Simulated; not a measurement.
# AlN (P6_3mc): Zn_Al, q = 0

Wanted: the geometry of Zn_Al at charge 0 in AlN (P6_3mc), and the states that it brings. We take a cell of 96 host atoms with 1 Al taken out and 1 Zn put in.

Calculated with an electronic-structure code; plane-wave PAW DFT, PBE; relaxation and single points of a defect supercell.

## Step 1: Starting point

The cell holds 96 atoms: 47 Al, 48 N and 1 Zn. Its edges and angles: a = 10.844 Å, b = 10.844 Å, c = 10.036 Å, α = 90.0°, β = 90.0°, γ = 120.0°. It derives from AlN (space group P6_3mc). Nearest the centre at fractional (0.667, 0.667, 0.500): Zn77 at 0.00 Å, N82 at 1.90 Å, N84 at 1.90 Å, N83 at 1.90 Å, N92 at 1.91 Å, Al73 at 3.09 Å, Al75 at 3.09 Å, Al74 at 3.09 Å.

Known beforehand: the electronic dielectric constant, (4.48, 4.48, 4.70), and the static one, (8.29, 8.29, 9.84), from a response run on this crystal (DFPT, PBE) at that run's own cell.

The cell's shortest repeat is 10.0 Å.

Spin is on, and the cell's moment is fixed at 1 μB.

## Step 2: Relaxing the atoms, PBE

Each atom starts 0.05 Å or so off its site in a random direction: a symmetric start keeps its symmetry, and would miss off-centre moves and Jahn–Teller distortions. Forces are taken at the zone centre alone. The electron count is odd, so at least one spin is unpaired; this run locks the moment at 1 μB.

Input file q0_M1.relax_smeared/input.yaml:

```yaml
crystal:
  lattice:
    - [4.69544249, 2.71091498, 0.0]
    - [-4.69544249, 2.71091498, 0.0]
    - [0.0, 0.0, 5.01779134]
  atoms:
    - { symbol: Al, position: [0.0, 0.33333333, 0.50021897] }
    - { symbol: Al, position: [0.33333333, 0.0, 0.50021897] }
    - { symbol: Al, position: [0.66666667, 0.66666667, 0.50021897] }
    - { symbol: Al, position: [0.0, 0.66666667, 1.00021896] }
    - { symbol: Al, position: [0.33333333, 0.33333333, 1.00021896] }
    - { symbol: Al, position: [0.66666667, 0.0, 1.00021896] }
    - { symbol: "N", position: [0.0, 0.66666667, 0.38177103] }
    - { symbol: "N", position: [0.33333333, 0.33333333, 0.38177103] }
    - { symbol: "N", position: [0.66666667, 0.0, 0.38177103] }
    - { symbol: "N", position: [0.0, 0.33333333, 0.88177103] }
    - { symbol: "N", position: [0.33333333, 0.0, 0.88177103] }
    - { symbol: "N", position: [0.66666667, 0.66666667, 0.88177103] }
  supercell: [2, 2, 2]
  defects: [{ substitution: { at: 76, symbol: Zn } }]
basis:
  ecutwfc: 420
  xc_grid: 2
hamiltonian:
  xc: pbe
kpoints:
  mp_grid: { grid: [1, 1, 1] }
magnetization:
  spin_polarized: true
  initial_magnetization: 1
  spin_locking: { lock_magnetization: hard }
scf:
  occupations: { method: fermi_dirac, width: 0.01 }
  max_iter: 100
output:
  forces: true
  charged_corrections: { epsilon: [4.48, 4.48, 4.7], static_epsilon: [8.29, 8.29, 9.84] }
relax:
  f_tol: 0.01
  max_steps: 80
  random_displacement: { amplitude: 0.05, seed: 2979 }
checkpoint:
  write: "../q0_M1.relax_smeared.run"
  compress: false
  write_wavefunctions: true
  write_every: 100000
```

The run is started by

```bash
> dft run input.yaml --threads 4 --pin off --max-ram 9420MiB --backend cpu --events-out ev --progress --plain --runs-dir out
```

Numbers of over 12 decimals in the logs are rounded to 6 here.

The program printed:

```text
[... repeated set-up lines and file paths are left out, and long positions are rounded to six places ...]
Engine: dft, aarch64-unknown-linux-gnu
Pseudopotentials: kind: paw
Pseudopotential: Al, paw, valence charge 3, recommended cutoff 420 eV (normal), Al.paw
Pseudopotential: N, paw, valence charge 5, recommended cutoff 420 eV (normal), N.paw
Pseudopotential: Zn, paw, valence charge 12, recommended cutoff 420 eV (normal), Zn.paw
Functional definition: PBE
  parameter kappa = 0.804
  parameter beta = 0.066725
  exchange = pbe_x(kappa = kappa, mu = beta*pi^2/3)
  correlation = pbe_c(beta = beta)
Crystal: 96 atoms, lattice volume = 1021.939 Å³
Basis set: ecut = 420 eV, 20001 PW (Γ), exchange–correlation on 150×150×144 points (8 copies of the dense FFT grid, shifted against one another)
Bands: 293, of which v1, the nominal top of the filled ones, is band 197 counted from 1 (196 counted from 0)
Symmetry: 1 space group operations
k-points: 1
Non-local potential: Al, projectors of the file, l = 0: 2, l = 1: 2, l = 2: 1
Non-local potential: N, projectors of the file, l = 0: 2, l = 1: 2, l = 2: 1
Non-local potential: Zn, projectors of the file, l = 0: 2, l = 1: 2, l = 2: 3, l = 3: 1
PAW form: soft (Blöchl's): semilocal exchange-correlation on the pseudo side does not see the compensation charge
PAW one-centre angular grid: Al, 110 points (default); XC on 64 Gauss nodes
PAW one-centre angular grid: N, 110 points (default); XC on 64 Gauss nodes
PAW one-centre angular grid: Zn, 590 points (default); XC on 64 Gauss nodes
Initial density: superposition of atomic densities (chi_scale 0.1, normalization cell, long waves kept (reshape's long-wave potential 0.27 eV rms))
Starting moments: Σ|m| = 1 μB on 96 of 96 sites
Initial wavefunctions: pseudopotential atomic-orbital guess
Functional: x = pbe(κ = 0.804, μ = 0.219515), c = pbe(β = 0.066725)
SCF iter   1: F=—  HF=-47204.788695 eV  |F-HF|=—  |Δ(HF+E_count)|=         —  Δρ=6.82e-2 (↑6.82e-2 ↓6.72e-2)  dr2=2.32e2  dr2_m=2.39e-2  M=1.000 μB ∫|m|=1.005 μB  β_m=0.30  ethr=3.10e-3  ⟨swp⟩=6.0  Hψ=2276  notcnv=0  defer=112
preconditioner: auto → Resta (q_TF=auto, 2.327 Å⁻¹)  ε∞=3.7  [insulator: Δε(μ)=0.138 eV  Ē_g=14.044 eV  σ=0.010 eV  W_gap=1.00  n_scr=216 (ndim 8)  ℏωp=23.0 eV  f_vac=0.000  D(μ)=0.22/eV (n_scr^D=0)  ε∞_Penn≈3.7]
spin=Collinear: Resta preconditioning applied to the charge; magnetization (m = ρ↑ − ρ↓) channel mixes plain (no charge-response kernel on spin).
SCF iter   2: F=—  HF=-47152.067331 eV  |F-HF|=—  |Δ(HF+E_count)|=    5.27e1  Δρ=3.25e-2 (↑3.25e-2 ↓3.23e-2)  dr2=5.39e1  dr2_m=9.19e-2  M=1.000 μB ∫|m|=1.036 μB  β_m=0.42  ethr=3.10e-3  ⟨swp⟩=3.0  Hψ=1088  notcnv=0  defer=174
SCF iter   3: F=—  HF=-47138.348848 eV  |F-HF|=—  |Δ(HF+E_count)|=    1.37e1  Δρ=1.53e-2 (↑1.41e-2 ↓1.53e-2)  dr2=5.57e0  dr2_m=6.68e-2  M=1.000 μB ∫|m|=1.056 μB  β_m=0.60  ethr=3.10e-3  ⟨swp⟩=2.0  Hψ=1068  notcnv=0  defer=174
SCF iter   4: F=—  HF=-47138.325188 eV  |F-HF|=—  |Δ(HF+E_count)|=   2.37e-2  Δρ=1.10e-2 (↑6.52e-3 ↓1.10e-2)  dr2=3.23e0  dr2_m=1.07e-1  M=1.000 μB ∫|m|=1.103 μB  β_m=0.57  ethr=1.42e-3  ⟨swp⟩=2.5  Hψ=734  notcnv=0  defer=174
SCF iter   5: F=—  HF=-47137.943214 eV  |F-HF|=—  |Δ(HF+E_count)|=   3.82e-1  Δρ=4.82e-3 (↑1.44e-3 ↓4.82e-3)  dr2=3.95e-1  dr2_m=4.78e-2  M=1.000 μB ∫|m|=1.106 μB  β_m=0.59  ethr=8.21e-4  ⟨swp⟩=2.0  Hψ=970  notcnv=0  defer=174
SCF iter   6: F=—  HF=-47137.928831 eV  |F-HF|=—  |Δ(HF+E_count)|=   1.44e-2  Δρ=2.93e-3 (↑7.58e-4 ↓2.93e-3)  dr2=1.22e-1  dr2_m=1.95e-2  M=1.000 μB ∫|m|=1.103 μB  β_m=0.80  ethr=1.01e-4  ⟨swp⟩=2.5  Hψ=618  notcnv=0  defer=174
SCF iter   7: F=—  HF=-47137.935156 eV  |F-HF|=—  |Δ(HF+E_count)|=   6.33e-3  Δρ=9.06e-4 (↑5.88e-4 ↓9.06e-4)  dr2=1.78e-2  dr2_m=3.75e-4  M=1.000 μB ∫|m|=1.092 μB  β_m=0.66  ethr=3.11e-5  ⟨swp⟩=3.0  Hψ=749  notcnv=0  defer=174
SCF iter   8: F=—  HF=-47137.931609 eV  |F-HF|=—  |Δ(HF+E_count)|=   3.55e-3  Δρ=9.64e-4 (↑1.78e-4 ↓9.64e-4)  dr2=1.58e-2  dr2_m=1.73e-3  M=1.000 μB ∫|m|=1.088 μB  β_m=0.57  ethr=4.53e-6  ⟨swp⟩=2.0  Hψ=990  notcnv=0  defer=174
SCF iter   9: F=—  HF=-47137.930563 eV  |F-HF|=—  |Δ(HF+E_count)|=   1.05e-3  Δρ=4.06e-4 (↑1.18e-4 ↓4.06e-4)  dr2=2.63e-3  dr2_m=4.11e-4  M=1.000 μB ∫|m|=1.096 μB  β_m=0.56  ethr=4.03e-6  ⟨swp⟩=2.0  Hψ=698  notcnv=0  defer=174
SCF iter  10: F=—  HF=-47137.930766 eV  |F-HF|=—  |Δ(HF+E_count)|=   2.03e-4  Δρ=2.20e-4 (↑5.40e-5 ↓2.20e-4)  dr2=7.50e-4  dr2_m=1.16e-4  M=1.000 μB ∫|m|=1.095 μB  β_m=0.52  ethr=6.70e-7  ⟨swp⟩=2.0  Hψ=425  notcnv=0  defer=174
SCF iter  11: F=—  HF=-47137.931806 eV  |F-HF|=—  |Δ(HF+E_count)|=   1.04e-3  Δρ=9.89e-5 (↑1.38e-5 ↓9.89e-5)  dr2=1.53e-4  dr2_m=2.26e-5  M=1.000 μB ∫|m|=1.095 μB  β_m=0.58  ethr=1.91e-7  ⟨swp⟩=2.0  Hψ=690  notcnv=0  defer=174
SCF iter  12: F=—  HF=-47137.931800 eV  |F-HF|=—  |Δ(HF+E_count)|=   6.08e-6  Δρ=2.09e-5 (↑9.95e-6 ↓2.09e-5)  dr2=9.19e-6  dr2_m=6.24e-7  M=1.000 μB ∫|m|=1.095 μB  β_m=0.51  ethr=3.89e-8  ⟨swp⟩=2.0  Hψ=568  notcnv=0  defer=174
SCF iter  13: F=—  HF=-47137.931800 eV  |F-HF|=—  |Δ(HF+E_count)|=   3.43e-7  Δρ=1.08e-5 (↑4.55e-6 ↓1.08e-5)  dr2=2.09e-6  dr2_m=2.08e-7  M=1.000 μB ∫|m|=1.095 μB  β_m=0.55  ethr=6.36e-10  ⟨swp⟩=3.0  Hψ=1353  notcnv=0
SCF iter  14: F=—  HF=-47137.931800 eV  |F-HF|=—  |Δ(HF+E_count)|=   1.92e-7  Δρ=3.39e-6 (↑2.20e-6 ↓3.39e-6)  dr2=2.34e-7  dr2_m=1.15e-8  M=1.000 μB ∫|m|=1.095 μB  β_m=0.63  ethr=5.31e-10  ⟨swp⟩=3.0  Hψ=993  notcnv=0
SCF iter  15: F=-47137.931800 eV  HF=-47137.931800 eV  |F-HF|=6.82e-8  |Δ(HF+E_count)|=   4.14e-8  Δρ=1.83e-6 (↑1.04e-6 ↓1.83e-6)  dr2=9.08e-8  dr2_m=3.98e-9  M=1.000 μB ∫|m|=1.095 μB  ethr=5.97e-11  ⟨swp⟩=2.5  Hψ=988  notcnv=0
SCF 1 converged in 15 iterations: F = -47137.931800 eV  dr2 = 9.08e-8
  greatest PAW one-centre occupation: 0.987 electrons in one spin orbital (limit 2), on the Zn atom at site 76 (counted from 0), in its partial waves of l = 2
relax step   1: F+E_penalty+E_count = -47137.93179998 eV  Δ(F+E_penalty+E_count) = +0.000e0 eV  max|allowed force component| = 2.906e0 eV/Å  Δτ_max = 0.0000 Å  (15 SCF iters, dr2 threshold 2.50e-6 eV, accepted)
[... the SCF cycles and remarks between the steps are left out from here to the last step ...]
relax step   2: F+E_penalty+E_count = -47139.85106552 eV  Δ(F+E_penalty+E_count) = -1.919e0 eV  max|allowed force component| = 1.631e0 eV/Å  Δτ_max = 0.0603 Å  (8 SCF iters, dr2 threshold 1.00e-4 eV, accepted)
relax step   3: F+E_penalty+E_count = -47140.57932287 eV  Δ(F+E_penalty+E_count) = -7.283e-1 eV  max|allowed force component| = 9.452e-1 eV/Å  Δτ_max = 0.2000 Å  (8 SCF iters, dr2 threshold 1.00e-4 eV, accepted)
relax step   4: F+E_penalty+E_count = -47140.68504573 eV  Δ(F+E_penalty+E_count) = -1.057e-1 eV  max|allowed force component| = 4.175e-1 eV/Å  Δτ_max = 0.2000 Å  (8 SCF iters, dr2 threshold 1.00e-4 eV, accepted)
relax step   5: F+E_penalty+E_count = -47140.70002979 eV  Δ(F+E_penalty+E_count) = -1.498e-2 eV  max|allowed force component| = 1.375e-1 eV/Å  Δτ_max = 0.0616 Å  (8 SCF iters, dr2 threshold 3.40e-5 eV, accepted)
relax step   6: F+E_penalty+E_count = -47140.70265762 eV  Δ(F+E_penalty+E_count) = -2.628e-3 eV  max|allowed force component| = 1.202e-2 eV/Å  Δτ_max = 0.0193 Å  (7 SCF iters, dr2 threshold 2.05e-6 eV, accepted)
SCF iter   1: F=—  HF=-47140.701697 eV  |F-HF|=—  |Δ(HF+E_count)|=         —  Δρ=4.66e-5 (↑4.61e-5 ↓4.66e-5)  dr2=7.37e-5  dr2_m=1.61e-6  M=1.000 μB ∫|m|=1.125 μB  β_m=0.30  ethr=2.38e-7  ⟨swp⟩=4.0  Hψ=1361  notcnv=0  defer=174
SCF iter   2: F=—  HF=-47140.702747 eV  |F-HF|=—  |Δ(HF+E_count)|=   1.05e-3  Δρ=3.10e-5 (↑3.10e-5 ↓2.90e-5)  dr2=2.79e-5  dr2_m=4.91e-7  M=1.000 μB ∫|m|=1.125 μB  β_m=0.53  ethr=1.88e-8  ⟨swp⟩=2.0  Hψ=680  notcnv=0  defer=174
SCF iter   3: F=—  HF=-47140.702739 eV  |F-HF|=—  |Δ(HF+E_count)|=   7.55e-6  Δρ=1.38e-5 (↑7.71e-6 ↓1.38e-5)  dr2=4.94e-6  dr2_m=2.35e-7  M=1.000 μB ∫|m|=1.125 μB  β_m=0.50  ethr=7.11e-9  ⟨swp⟩=2.0  Hψ=777  notcnv=0  defer=174
SCF iter   4: F=—  HF=-47140.702739 eV  |F-HF|=—  |Δ(HF+E_count)|=   4.89e-7  Δρ=3.99e-6 (↑3.31e-6 ↓3.99e-6)  dr2=6.31e-7  dr2_m=9.02e-9  M=1.000 μB ∫|m|=1.125 μB  β_m=0.55  ethr=1.26e-9  ⟨swp⟩=2.0  Hψ=779  notcnv=0  defer=174
SCF iter   5: F=—  HF=-47140.702739 eV  |F-HF|=—  |Δ(HF+E_count)|=   1.10e-8  Δρ=1.84e-6 (↑1.51e-6 ↓1.84e-6)  dr2=1.08e-7  dr2_m=3.14e-9  M=1.000 μB ∫|m|=1.125 μB  β_m=0.61  ethr=1.60e-10  ⟨swp⟩=2.0  Hψ=707  notcnv=0  defer=174
iter 6 did not close the SCF: its close was put off for a magnetic moment that had not settled (scf_convergence_deferred on its scf_iter line)
SCF iter   6: F=-47140.702739 eV  HF=-47140.702739 eV  |F-HF|=1.35e-8  |Δ(HF+E_count)|=  3.57e-10  Δρ=7.70e-7 (↑5.22e-7 ↓7.70e-7)  dr2=1.47e-8  dr2_m=6.77e-10  M=1.000 μB ∫|m|=1.125 μB  β_m=0.55  ethr=2.54e-11  ⟨swp⟩=3.0  Hψ=1282  notcnv=0
SCF iter   7: F=-47140.702739 eV  HF=-47140.702739 eV  |F-HF|=3.49e-10  |Δ(HF+E_count)|=   2.76e-9  Δρ=2.91e-7 (↑2.39e-7 ↓2.91e-7)  dr2=1.99e-9  dr2_m=1.65e-10  M=1.000 μB ∫|m|=1.125 μB  ethr=3.74e-12  ⟨swp⟩=1.0  Hψ=1347  notcnv=0
SCF 7 converged in 7 iterations: F = -47140.702739 eV  dr2 = 1.99e-9
relax step   7: F+E_penalty+E_count = -47140.70273854 eV  Δ(F+E_penalty+E_count) = -8.092e-5 eV  max|allowed force component| = 3.833e-3 eV/Å  Δτ_max = 0.0018 Å  (7 SCF iters, accepted)
NSCF: frozen V_eff on 1 k-points
the band table was solved once a step of the walk had ended and its energy, with any forces and stress, was formed, with the checks that follow a solve (2776 applications of the Hamiltonian). They found nothing against the state; [...]
SCF converged after 7 iterations
Stability checked in part: among states of this total moment the steps that led to this state did not find it unstable. No probe was made; neither looks for a lower state of another moment (fixed_total_moment; see scf.lower_state_search)
Magnetization: 1.0000 μB (197.0000 up, 196.0000 down)
Absolute magnetization: 1.1317 μB (∫|ρ↑−ρ↓|, with the PAW one-centre terms)
Spin contamination: 0.0016 ħ² per cell (⟨S²⟩ above its minimum at these occupations)
Per-site moments (μB) at R_I (Å): [(5.348721322584377e-5, 0.784748), (5.3528923674334454e-5, 0.784753), (6.316245703999288e-5, 0.784729), [... 93 left out ...]
Free energy (F): -47140.702739 eV
Harris-Foulkes:  -47140.702739 eV  (|F-HF|=3.49e-10)
Internal energy: -47140.702663 eV  (E = F + TS)
E sigma→0 (E₀):  -47140.702701 eV
Entropy (-TS):   -0.000076 eV (-0.001 meV/atom)
Fermi energy:    7.137373 (↑ 9.017473, ↓ 7.137237) eV
--- Per-component energies (eV) ---
  E_band       = 702.987928
  E_kinetic    = 7722.684205
  E_local      = -13106.249998  (includes V_loc(G=0)·N_el)
  E_nonlocal   = 3257.412843
  E_hartree    = 4760.683977
  E_xc         = -4973.816765
  E_vxc        = -5190.009216  (∫ρ·V_xc dr)
  E_paw        = -29921.629281  (= ΣΔE_a)
  E_vpaw       = -1502.220815  (= ΣTr[D̂ρ^β])
  E_aug_tail   = 0.004336  (compensation charges beyond the density's cutoff)
  E_ewald      = -14879.791979
  E_smearing   = -0.000076  (= −TS)
  E_closure    = -0.000000  (closes the sum)
  Σ components = -47140.702739   (vs F -47140.702739, Δ=0.00e0)
--- Forces (eV/Å), atoms counted from 1 ---
  atom   1  Al     0.00003535    -0.00000017     0.00029077
  atom   2  Al    -0.00027461     0.00009847     0.00021782
  [... 70 atoms left out ...]
  atom  73  Al     0.00212216     0.00089799    -0.00219009
  atom  74  Al    -0.00237003     0.00148312    -0.00228464
  atom  75  Al    -0.00038298    -0.00298646    -0.00232054
  [... 1 atom left out ...]
  atom  77  Zn    -0.00036666    -0.00007026    -0.00312892
  [... 4 atoms left out ...]
  atom  82  N     -0.00094870    -0.00053270     0.00084827
  atom  83  N      0.00135391    -0.00053155     0.00068791
  atom  84  N      0.00056419     0.00168287     0.00057603
  atom  85  Al    -0.00042237     0.00009882     0.00155733
  [... 1 atom left out ...]
  atom  87  Al     0.00003952    -0.00008043     0.00188901
  [... 4 atoms left out ...]
  atom  92  N     -0.00020072     0.00038187     0.00208594
  [... 4 atoms left out ...]
  max |Σ_I F_I| component: 6.31e-4 eV/Å
--- Band table (eV) ---
  k-point 0 ↑: bands = ["-8.0965", "-7.2618", "-7.2317", "-7.1596", [... 285 left out ...] "17.1513", "17.1907", "17.4197", "17.7804"]
  k-point 0 ↓: bands = ["-8.0789", "-7.2303", "-7.2167", "-7.1538", [... 285 left out ...] "17.1691", "17.2063", "17.4663", "17.7811"]
--- Relaxed structure (7 steps of the walk, 7 accepted, 0 SCFs on fresh bases) ---
  F+E_penalty+E_count = -47140.70273854 eV   max|allowed force component| = 3.833e-3 eV/Å
  atoms:
    - { symbol: Al, position: [-5.037066338368923e-5, 0.166858, 0.250077] }
    - { symbol: Al, position: [0.166698, 0.000109, 0.250077] }
    [... 70 atoms left out ...]
    - { symbol: Al, position: [0.499633, 0.666635, 0.250198] }
    - { symbol: Al, position: [0.666474, 0.499790, 0.250196] }
    - { symbol: Al, position: [0.833320, 0.833478, 0.250199] }
    [... 1 atom left out ...]
    - { symbol: Zn, position: [0.666475, 0.666632, 0.497067] }
    [... 4 atoms left out ...]
    - { symbol: N, position: [0.489822, 0.666634, 0.438851] }
    - { symbol: N, position: [0.666472, 0.489985, 0.438849] }
    - { symbol: N, position: [0.843120, 0.843283, 0.438853] }
    - { symbol: Al, position: [0.497522, 0.666634, 0.749577] }
    [... 1 atom left out ...]
    - { symbol: Al, position: [0.835423, 0.835586, 0.749573] }
    [... 4 atoms left out ...]
    - { symbol: N, position: [0.666470, 0.666633, 0.704735] }
    [... 4 atoms left out ...]
```

It took 3.4 min on 4 threads of Arm Neoverse N1, shared host; peak memory 2 GiB.

The steps of the relaxation:

| step | energy less that of the first step (eV) | largest force component (eV/Å) |
| --- | --- | --- |
| 1 | 0.0000 | 2.9056 |
| 2 | -1.9193 | 1.6315 |
| 3 | -2.6475 | 0.9452 |
| 4 | -2.7532 | 0.4175 |
| 5 | -2.7682 | 0.1375 |
| 6 | -2.7709 | 0.0120 |
| 7 | -2.7709 | 0.0038 |

The atoms that moved most (Å, from the sites as typed, ahead of the random displacement, the mean shift of all atoms taken out):

| atom | dx | dy | dz | length |
| --- | --- | --- | --- | --- |
| N92 | 0.000 | 0.000 | 0.142 | 0.142 |
| N82 | -0.094 | -0.054 | -0.018 | 0.110 |
| N83 | 0.094 | -0.054 | -0.018 | 0.110 |
| N84 | 0.000 | 0.108 | -0.018 | 0.110 |
| Zn77 | 0.000 | 0.000 | -0.028 | 0.028 |
| Al85 | -0.021 | -0.012 | -0.003 | 0.025 |
| Al87 | 0.000 | 0.025 | -0.003 | 0.025 |
| Al86 | 0.021 | -0.012 | -0.003 | 0.025 |

The largest force component ends at 0.0038 eV/Å, within the tolerance of 0.01 eV/Å. The energy fell by 2.77 eV, counted from the randomly displaced start.

Neighbours of Zn77 at the end:

| atom | distance (Å) |
| --- | --- |
| N83 | 2.003 |
| N84 | 2.003 |
| N82 | 2.003 |
| N92 | 2.084 |
| Al73 | 3.068 |
| Al74 | 3.068 |
| Al75 | 3.068 |
| N80 | 3.079 |
| Al86 | 3.127 |
| Al87 | 3.127 |
| Al85 | 3.127 |

[end of part 1 of 3]

[Logs are printed without paths, hosts, clocks, repeated set-up lines and the standing remarks that a program may print on its own settings, such as how far it seeks lower states.]

[Hosts, paths, dates, database ids (printed as entryN), source tags and the programs' standing remarks are cut or masked in the printed files.]

[A defect's name tells the site on which it was built; relaxed atoms can leave that site.]

[For some hosts the program warned that the k-mesh of the response run may be too coarse for force constants and the static dielectric constant; such warnings are not shown here.]
